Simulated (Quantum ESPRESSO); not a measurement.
# Strain and the band edges of MgS

Aim: how do the band edges of MgS move and split under small strains? The cell was relaxed beforehand at this level; its volume lies 3.6 % under that of the starting entry.

Method: DFT LDA, scalar-relativistic, plane waves, GBRV ultrasoft pseudopotentials, in Quantum ESPRESSO 7.5.

### 1. Starting point

The structure is hexagonal, space group P6_3mc (No. 186). Conventional cell: a = 3.984 Å, b = 3.984 Å, c = 6.356 Å, α = 90.00°, β = 90.00°, γ = 120.00°. Nearest to Mg lie 4 S at 2.42 to 2.43 Å. Nearest to S lie 4 Mg at 2.42 to 2.43 Å. Farther neighbours and most contacts between anions are not listed.

### 2. Ground state

The self-consistent density of the unstrained cell, on which its band runs build.

scf.in reads:

```
 &control
    calculation='scf',
    prefix='x',
    outdir='./tmp',
    pseudo_dir='./pseudo',
    tprnfor=.true.,
    tstress=.true.,
 /
 &system
    ibrav=0,
    nat=4,
    ntyp=2,
    ecutwfc=45.0,
    ecutrho=270.0,
    occupations='fixed',
    nbnd=18,
 /
 &electrons
    conv_thr=1.0d-12,
    mixing_beta=0.7,
    electron_maxstep=100,
 /
ATOMIC_SPECIES
 Mg     24.3050  Mg.upf
 S      32.0600  S.upf
CELL_PARAMETERS angstrom
     3.984064570    0.000000000    0.000000000
    -1.992032285    3.450301127    0.000000000
     0.000000000    0.000000000    6.356290860
ATOMIC_POSITIONS crystal
 Mg     0.666666667   0.333333333   0.496539184
 Mg     0.333333333   0.666666667   0.996539184
 S      0.333333333   0.666666667   0.378459815
 S      0.666666667   0.333333333   0.878459816
K_POINTS automatic
 6 6 4 0 0 0
```

The run is started by

```bash
$ OMP_NUM_THREADS=1 mpirun -n 4 pw.x -nk 4 -in scf.in > scf.out
```

Log:

```text
Program PWSCF v.7.5

     This program is part of the open-source Quantum ESPRESSO suite
     for quantum simulation of materials; please cite
         "P. Giannozzi et al., J. Phys.:Condens. Matter 21 395502 (2009);
         "P. Giannozzi et al., J. Phys.:Condens. Matter 29 465901 (2017);
         "P. Giannozzi et al., J. Chem. Phys. 152 154105 (2020);
     in publications or presentations arising from this work. More details at

     Message from routine setup:
[...]
Total force =     0.000006     Total SCF correction =     0.000000

     Computing stress (Cartesian axis) and pressure

          total   stress  (Ry/bohr**3)                   (kbar)     P=        0.05
   0.00000040   0.00000000   0.00000000            0.06        0.00        0.00
   0.00000000   0.00000040   0.00000000            0.00        0.06        0.00
   0.00000000   0.00000000   0.00000025            0.00        0.00        0.04

     Writing all to output data dir ./tmp/x.save/ :
     XML data file, charge density, pseudopotentials, collected wavefunctions

   JOB DONE.
[key lines of the parts left out:]
!    total energy              =    -298.72886596 Ry
convergence has been achieved in  13 iterations
```

Wall time 14 s (4 MPI ranks of Arm Neoverse V1, shared host); peak memory 0.14 GiB.

Numbers from this step:

* free energy: -4064.4133 eV
* energy per atom: -1016.1033 eV
* volume per atom: 21.84 Å³
* pressure: 0.005333 GPa
* gap on the ground-state mesh: 3.349 eV

At this level the gap is 3.35 eV on the k-mesh of the self-consistent run, which can miss the band edges.

### 3. Curvature at the band edges

The curvature is taken from levels at small steps around each extremum, in 13 directions and at two step lengths.

bands.in reads:

```
 &control
  verbosity = 'high'
    calculation='bands',
    prefix='x',
    outdir='./tmp',
    pseudo_dir='./pseudo',
 /
 &system
  nbnd = 26
    ibrav=0,
    nat=4,
    ntyp=2,
    ecutwfc=45.0,
    ecutrho=270.0,
    occupations='fixed',
 /
 &electrons
  diago_full_acc = .true.
  diago_thr_init = 1.0d-9
    conv_thr=1.0d-12,
    mixing_beta=0.7,
    electron_maxstep=100,
 /
ATOMIC_SPECIES
 Mg     24.3050  Mg.upf
 S      32.0600  S.upf
CELL_PARAMETERS angstrom
     3.984064570    0.000000000    0.000000000
    -1.992032285    3.450301127    0.000000000
     0.000000000    0.000000000    6.356290860
ATOMIC_POSITIONS crystal
 Mg     0.666666667   0.333333333   0.496539184
 Mg     0.333333333   0.666666667   0.996539184
 S      0.333333333   0.666666667   0.378459815
 S      0.666666667   0.333333333   0.878459816
K_POINTS crystal
 159
   0.000000000  0.000000000  0.000000000 1
   0.005072669 -0.002536334  0.000000000 1
   0.000000000  0.004393060  0.000000000 1
   0.000000000  0.000000000  0.008093081 1
   0.003586918  0.001312903  0.000000000 1
   0.003586918 -0.004899822  0.000000000 1
   0.003586918 -0.001793459  0.005722672 1
   0.003586918 -0.001793459 -0.005722672 1
      [... 151 more points cut here ...]
```

The run is started by

```bash
$ OMP_NUM_THREADS=1 mpirun -n 4 pw.x -nk 4 -in bands.in > bands.out
```

Log:

```text
[banner, memory and clock lines left out]
Program PWSCF v.7.5

     Atomic positions and unit cell read from directory:
     ./tmp/x.save/

     Message from routine setup:
     using ibrav=0 with symmetry is DISCOURAGED, use correct ibrav instead

     G-vector sticks info

     bravais-lattice index     =            0
     lattice parameter (alat)  =       7.5288  a.u.
     unit-cell volume          =     589.6356 (a.u.)^3
     number of atoms/cell      =            4
     number of atomic types    =            2
     number of electrons       =        32.00
[...]
k = 0.0051 0.0000 0.0000 (  2953 PWs)   bands (ev):

[...]
12.4060  12.4069

          k = 0.0000 0.0051 0.0000 (  2949 PWs)   bands (ev):

[...]
12.4060  12.4069

          k = 0.0000 0.0000 0.0051 (  2953 PWs)   bands (ev):

[...]
12.4083  12.4083

     [... levels at further points cut ...]
          k = 0.0110-0.0110-0.0110 (  2953 PWs)   bands (ev):

[...]
-8.2771  -7.4654  -0.1909   2.6403   2.6452   3.0794   3.0870   3.2272
     6.5947   7.8048  10.5832  10.5955  11.3470  11.6410  11.6533  12.3181
    12.3974  12.4053

     XML data file, pseudopotentials, collected wavefunctions
```

Elapsed: 53 s, on 4 MPI ranks; peak memory 0.09 GiB.

This step gave:

```
gap                             : 3.349 eV
least direct gap at the extrema : 3.349 eV
```

Principal masses from central differences at 0.008 and 0.03 1/Å; none where several bands meet, where no mass tensor could be fitted or where the gap at the point is too small for a parabola; 0.04 and 0.08 1/Å away from Γ, extrapolated to zero step, since the plane-wave count jumps with k. Band extrema:

```
      band          point  k1   k2      k3  valleys in the zone  degeneracy  E - E_VBM (eV)  direct gap there (eV)  m1 (m_e)  m2 (m_e)  m3 (m_e)  DOS mass of one valley (m_e)  conductivity mass (m_e)  non-parabolicity (1/eV)
conduction              Γ   0    0       0                    1           1           3.349                  3.349     0.244     0.253     0.253                          0.25                     0.25                        -
conduction  (0,-0.5,0.34)   0  0.5  0.3412                    6           1           4.222                  4.905     0.353      0.39     0.971                         0.511                    0.467                        -
   valence              Γ   0    0       0                    1           1               0                  3.349      0.24      3.46      3.46                          1.42                    0.632                        -
```

The refined gap is 3.349 eV, within a few meV of the value on the ground-state mesh.

### 4. Ground state of the strained cell: uniform, +1 %

Uniform scaling of the cell gives the volume potentials and the stiffness against it.

The cell differs from the one that the last finished run ended in (a 3.984 → 4.024 Å, b 3.984 → 4.024 Å, c 6.356 → 6.420 Å).

relax.in reads:

```
 &control
    calculation='relax',
    prefix='x',
    outdir='./tmp',
    pseudo_dir='./pseudo',
    tprnfor=.true.,
    tstress=.true.,
    forc_conv_thr=1.5d-04,
    etot_conv_thr=1.0d-06,
    nstep=40,
 /
 &system
    ibrav=0,
    nat=4,
    ntyp=2,
    ecutwfc=45.0,
    ecutrho=270.0,
    occupations='fixed',
    nbnd=18,
 /
 &electrons
    conv_thr=1.0d-10,
    mixing_beta=0.7,
    electron_maxstep=100,
 /
 &ions
 /
ATOMIC_SPECIES
 Mg     24.3050  Mg.upf
 S      32.0600  S.upf
CELL_PARAMETERS angstrom
     4.023905215    0.000000000    0.000000000
    -2.011952608    3.484804139    0.000000000
     0.000000000    0.000000000    6.419853769
ATOMIC_POSITIONS crystal
 Mg     0.666666667   0.333333333   0.496539184
 Mg     0.333333333   0.666666667   0.996539184
 S      0.333333333   0.666666667   0.378459815
 S      0.666666667   0.333333333   0.878459816
K_POINTS automatic
 6 6 4 0 0 0
```

The run is started by

```bash
$ OMP_NUM_THREADS=1 mpirun -n 4 pw.x -nk 4 -in relax.in > relax.out
```

Log:

```text
[banner, memory and clock lines left out]
Program PWSCF v.7.5

     Message from routine setup:
     using ibrav=0 with symmetry is DISCOURAGED, use correct ibrav instead

     G-vector sticks info

     bravais-lattice index     =            0
     lattice parameter (alat)  =       7.6041  a.u.
     unit-cell volume          =     607.5022 (a.u.)^3
     number of atoms/cell      =            4
     number of atomic types    =            2
     number of electrons       =        32.00
[...]
bfgs converged in   4 scf cycles and   3 bfgs steps
     (criteria: energy <  1.0E-06 Ry, force <  1.5E-04 Ry/Bohr)

     End of BFGS Geometry Optimization

     Final energy             =    -298.7278578553 Ry

     File ./tmp/x.bfgs deleted, as requested
Begin final coordinates

ATOMIC_POSITIONS (crystal)
[...]
S                0.3333333330        0.6666666670        0.3783753987
S                0.6666666670        0.3333333330        0.8783753997
End final coordinates

     XML data file, charge density, pseudopotentials, collected wavefunctions
[key lines of the parts left out:]
!    total energy              =    -298.72785786 Ry
convergence has been achieved in   5 iterations
```

Wall time 30 s (4 MPI ranks); peak memory 0.21 GiB; 2 min of CPU time.

No atom moved by 0.005 Å in the relaxation.

### 5. Strained cell: uniform, +1 %

The levels at the band extrema in this cell.

bands.in reads:

```
 &control
  verbosity = 'high'
    calculation='bands',
    prefix='x',
    outdir='./tmp',
    pseudo_dir='./pseudo',
 /
 &system
  nbnd = 23
    ibrav=0,
    nat=4,
    ntyp=2,
    ecutwfc=45.0,
    ecutrho=270.0,
    occupations='fixed',
 /
 &electrons
  diago_full_acc = .true.
  diago_thr_init = 1.0d-9
    conv_thr=1.0d-10,
    mixing_beta=0.7,
    electron_maxstep=100,
 /
 ATOMIC_SPECIES
 Mg     24.3050  Mg.upf
 S      32.0600  S.upf
CELL_PARAMETERS angstrom
     4.023905215    0.000000000    0.000000000
    -2.011952608    3.484804139    0.000000000
     0.000000000    0.000000000    6.419853769
ATOMIC_POSITIONS crystal
 Mg     0.666666667   0.333333333   0.496623600
 Mg     0.333333333   0.666666667   0.996623600
 S      0.333333333   0.666666667   0.378375399
 S      0.666666667   0.333333333   0.878375400
K_POINTS crystal
 2
   0.000000000  0.000000000  0.000000000 1
   0.000000000  0.000000000  0.000000000 1
```

The run is started by

```bash
$ OMP_NUM_THREADS=1 mpirun -n 4 pw.x -nk 4 -in bands.in > bands.out
```

Log:

```text
[banner, memory and clock lines left out]
Program PWSCF v.7.5

     Atomic positions and unit cell read from directory:
     ./tmp/x.save/

     Message from routine setup:
     using ibrav=0 with symmetry is DISCOURAGED, use correct ibrav instead

     Message from routine divide_et_impera:
     suboptimal parallelization: some nodes have no k-points

     G-vector sticks info

     bravais-lattice index     =            0
     lattice parameter (alat)  =       7.6041  a.u.
     unit-cell volume          =     607.5022 (a.u.)^3
     number of atoms/cell      =            4
[...]
ethr =  1.00E-09,  avg # of iterations = 54.0

     End of band structure calculation

          k = 0.0000 0.0000 0.0000 (  3091 PWs)   bands (ev):

   -70.1894 -70.1893 -37.6305 -37.6275 -37.6259 -37.6259 -37.6254 -37.6254
    -8.4258  -7.6629  -0.3405   2.4108   2.4108   2.8388   2.8388   2.9764
     6.1779   7.4460  10.2831  10.2831  11.0218  11.3214  11.3214

          k = 0.0000 0.0000 0.0000 (  3091 PWs)   bands (ev):

   -70.1894 -70.1893 -37.6305 -37.6275 -37.6259 -37.6259 -37.6254 -37.6254
    -8.4258  -7.6629  -0.3405   2.4108   2.4108   2.8388   2.8388   2.9764
     6.1779   7.4460  10.2831  10.2831  11.0218  11.3214  11.3214

     XML data file, pseudopotentials, collected wavefunctions
```

Wall time 2.3 s (4 MPI ranks); peak memory 0.21 GiB.

From the highest filled level of the list; bands 1 to 16 are filled. Levels at the listed points:

```csv
k1,k2,k3,band 14 (eV),band 15 (eV),band 16 (eV),band 17 (eV),band 18 (eV),band 19 (eV)
0,0,0,-0.1375,-0.1375,0,3.201,4.47,7.307
0,0,0,-0.1375,-0.1375,0,3.201,4.47,7.307
```

### 6. Ground state of the strained cell: uniform, -1 %

The opposite sign, so that central differences cancel the even orders.

The cell differs from the one that the last finished run ended in (a 4.024 → 3.944 Å, b 4.024 → 3.944 Å, c 6.420 → 6.293 Å).

relax.in, as its differences from that of step 4:

```diff
@@ -31,5 +31,5 @@
 CELL_PARAMETERS angstrom
-     4.023905215    0.000000000    0.000000000
-    -2.011952608    3.484804139    0.000000000
-     0.000000000    0.000000000    6.419853769
+     3.944223924    0.000000000    0.000000000
+    -1.972111962    3.415798116    0.000000000
+     0.000000000    0.000000000    6.292727951
 ATOMIC_POSITIONS crystal
```

The run is started by

```bash
$ OMP_NUM_THREADS=1 mpirun -n 4 pw.x -nk 4 -in relax.in > relax.out
```

Log:

```text
[banner, memory and clock lines left out]
Program PWSCF v.7.5

     Message from routine setup:
     using ibrav=0 with symmetry is DISCOURAGED, use correct ibrav instead

     G-vector sticks info

     bravais-lattice index     =            0
     lattice parameter (alat)  =       7.4535  a.u.
     unit-cell volume          =     572.1229 (a.u.)^3
     number of atoms/cell      =            4
     number of atomic types    =            2
     number of electrons       =        32.00
[...]
bfgs converged in   3 scf cycles and   2 bfgs steps
     (criteria: energy <  1.0E-06 Ry, force <  1.5E-04 Ry/Bohr)

     End of BFGS Geometry Optimization

     Final energy             =    -298.7276395552 Ry

     File ./tmp/x.bfgs deleted, as requested
Begin final coordinates

ATOMIC_POSITIONS (crystal)
[...]
S                0.3333333330        0.6666666670        0.3785113451
S                0.6666666670        0.3333333330        0.8785113461
End final coordinates

     XML data file, charge density, pseudopotentials, collected wavefunctions
[key lines of the parts left out:]
!    total energy              =    -298.72763956 Ry
convergence has been achieved in   5 iterations
```

Run time: 17 s. Hardware: 4 MPI ranks; peak memory 0.21 GiB.

Hardly anything moved in the relaxation; the energy changed by under 0.2 meV an atom.

### 7. Strained cell: uniform, -1 %

bands.in reads:

```
 &control
  verbosity = 'high'
    calculation='bands',
    prefix='x',
    outdir='./tmp',
    pseudo_dir='./pseudo',
 /
 &system
  nbnd = 23
    ibrav=0,
    nat=4,
    ntyp=2,
    ecutwfc=45.0,
    ecutrho=270.0,
    occupations='fixed',
 /
 &electrons
  diago_full_acc = .true.
  diago_thr_init = 1.0d-9
    conv_thr=1.0d-10,
    mixing_beta=0.7,
    electron_maxstep=100,
 /
 ATOMIC_SPECIES
 Mg     24.3050  Mg.upf
 S      32.0600  S.upf
CELL_PARAMETERS angstrom
     3.944223924    0.000000000    0.000000000
    -1.972111962    3.415798116    0.000000000
     0.000000000    0.000000000    6.292727951
ATOMIC_POSITIONS crystal
 Mg     0.666666667   0.333333333   0.496487654
 Mg     0.333333333   0.666666667   0.996487654
 S      0.333333333   0.666666667   0.378511345
 S      0.666666667   0.333333333   0.878511346
K_POINTS crystal
 2
   0.000000000  0.000000000  0.000000000 1
   0.000000000  0.000000000  0.000000000 1
```

The run is started by

```bash
$ OMP_NUM_THREADS=1 mpirun -n 4 pw.x -nk 4 -in bands.in > bands.out
```

Log:

```text
[banner, memory and clock lines left out]
Program PWSCF v.7.5

     Atomic positions and unit cell read from directory:
     ./tmp/x.save/

     Message from routine setup:
     using ibrav=0 with symmetry is DISCOURAGED, use correct ibrav instead

     Message from routine divide_et_impera:
     suboptimal parallelization: some nodes have no k-points

     G-vector sticks info

     bravais-lattice index     =            0
     lattice parameter (alat)  =       7.4535  a.u.
     unit-cell volume          =     572.1229 (a.u.)^3
     number of atoms/cell      =            4
[...]
ethr =  1.00E-09,  avg # of iterations = 52.0

     End of band structure calculation

          k = 0.0000 0.0000 0.0000 (  2863 PWs)   bands (ev):

   -69.5106 -69.5104 -36.9567 -36.9527 -36.9516 -36.9516 -36.9509 -36.9509
    -8.1263  -7.2592  -0.0422   2.8934   2.8934   3.3478   3.3478   3.4992
     7.0005   8.1586  10.9103  10.9103  11.6791  11.9924  11.9924

          k = 0.0000 0.0000 0.0000 (  2863 PWs)   bands (ev):

   -69.5106 -69.5104 -36.9567 -36.9527 -36.9516 -36.9516 -36.9509 -36.9509
    -8.1263  -7.2592  -0.0422   2.8934   2.8934   3.3478   3.3478   3.4992
     7.0005   8.1586  10.9103  10.9103  11.6791  11.9924  11.9924

     XML data file, pseudopotentials, collected wavefunctions
```

Run time: 1.9 s. Hardware: 4 MPI ranks; peak memory 0.21 GiB.

From the highest filled level of the list; bands 1 to 16 are filled. Levels at the listed points:

| k1 | k2 | k3 | band 14 (eV) | band 15 (eV) | band 16 (eV) | band 17 (eV) | band 18 (eV) | band 19 (eV) |
| --- | --- | --- | --- | --- | --- | --- | --- | --- |
| 0 | 0 | 0 | -0.1514 | -0.1514 | 0 | 3.501 | 4.66 | 7.411 |
| 0 | 0 | 0 | -0.1514 | -0.1514 | 0 | 3.501 | 4.66 | 7.411 |

### 8. Ground state of the strained cell: along x, +1 %

A stretch along x gives the potentials and stresses for that axis.

The cell differs from the one that the last finished run ended in (a 3.944 → 4.024 Å, b 3.944 → 3.994 Å, c 6.293 → 6.356 Å, γ 120.0 → 120.2°).

relax.in, as its differences from that of step 6:

```diff
@@ -31,5 +31,5 @@
 CELL_PARAMETERS angstrom
-     3.944223924    0.000000000    0.000000000
-    -1.972111962    3.415798116    0.000000000
-     0.000000000    0.000000000    6.292727951
+     4.023905215    0.000000000    0.000000000
+    -2.011952608    3.450301127    0.000000000
+     0.000000000    0.000000000    6.356290860
 ATOMIC_POSITIONS crystal
```

The run is started by

```bash
$ OMP_NUM_THREADS=1 mpirun -n 4 pw.x -nk 4 -in relax.in > relax.out
```

Log:

```text
[banner, memory and clock lines left out]
Program PWSCF v.7.5

     Message from routine setup:
     using ibrav=0 with symmetry is DISCOURAGED, use correct ibrav instead

     G-vector sticks info

     bravais-lattice index     =            0
     lattice parameter (alat)  =       7.6041  a.u.
     unit-cell volume          =     595.5320 (a.u.)^3
     number of atoms/cell      =            4
     number of atomic types    =            2
     number of electrons       =        32.00
[...]
bfgs converged in   8 scf cycles and   7 bfgs steps
     (criteria: energy <  1.0E-06 Ry, force <  1.5E-04 Ry/Bohr)

     End of BFGS Geometry Optimization

     Final energy             =    -298.7287125577 Ry

     File ./tmp/x.bfgs deleted, as requested
Begin final coordinates

ATOMIC_POSITIONS (crystal)
[...]
S                0.3324665765        0.6649331539        0.3790069395
S                0.6675334235        0.3350668461        0.8790069405
End final coordinates

     XML data file, charge density, pseudopotentials, collected wavefunctions
[key lines of the parts left out:]
!    total energy              =    -298.72871256 Ry
convergence has been achieved in   5 iterations
```

Run time: 91 s. Hardware: 4 MPI ranks; peak memory 0.21 GiB.

The steps of the relaxation:

```csv
step,energy less that of the first step (eV),largest force (eV/Å)
1,0.0000,0.0734
2,-0.0004,0.0568
3,-0.0006,0.0388
4,-0.0009,0.0123
5,-0.0009,0.0043
6,-0.0009,0.0042
7,-0.0009,0.0040
8,-0.0009,0.0037
```

The relaxation ends 0.2 meV an atom lower, with a largest force of 0.0037 eV/Å.

(Part 1 of 3 ends here.)

[Launcher and loader lines and one remark on files are left out of these logs.]

[Logs are printed without paths, hosts, clocks, repeated set-up lines and the standing remarks that a program may print on its own settings, such as how far it seeks lower states.]

[Hosts, paths, dates, database ids (printed as entryN), source tags and the programs' standing remarks are cut or masked in the printed files.]
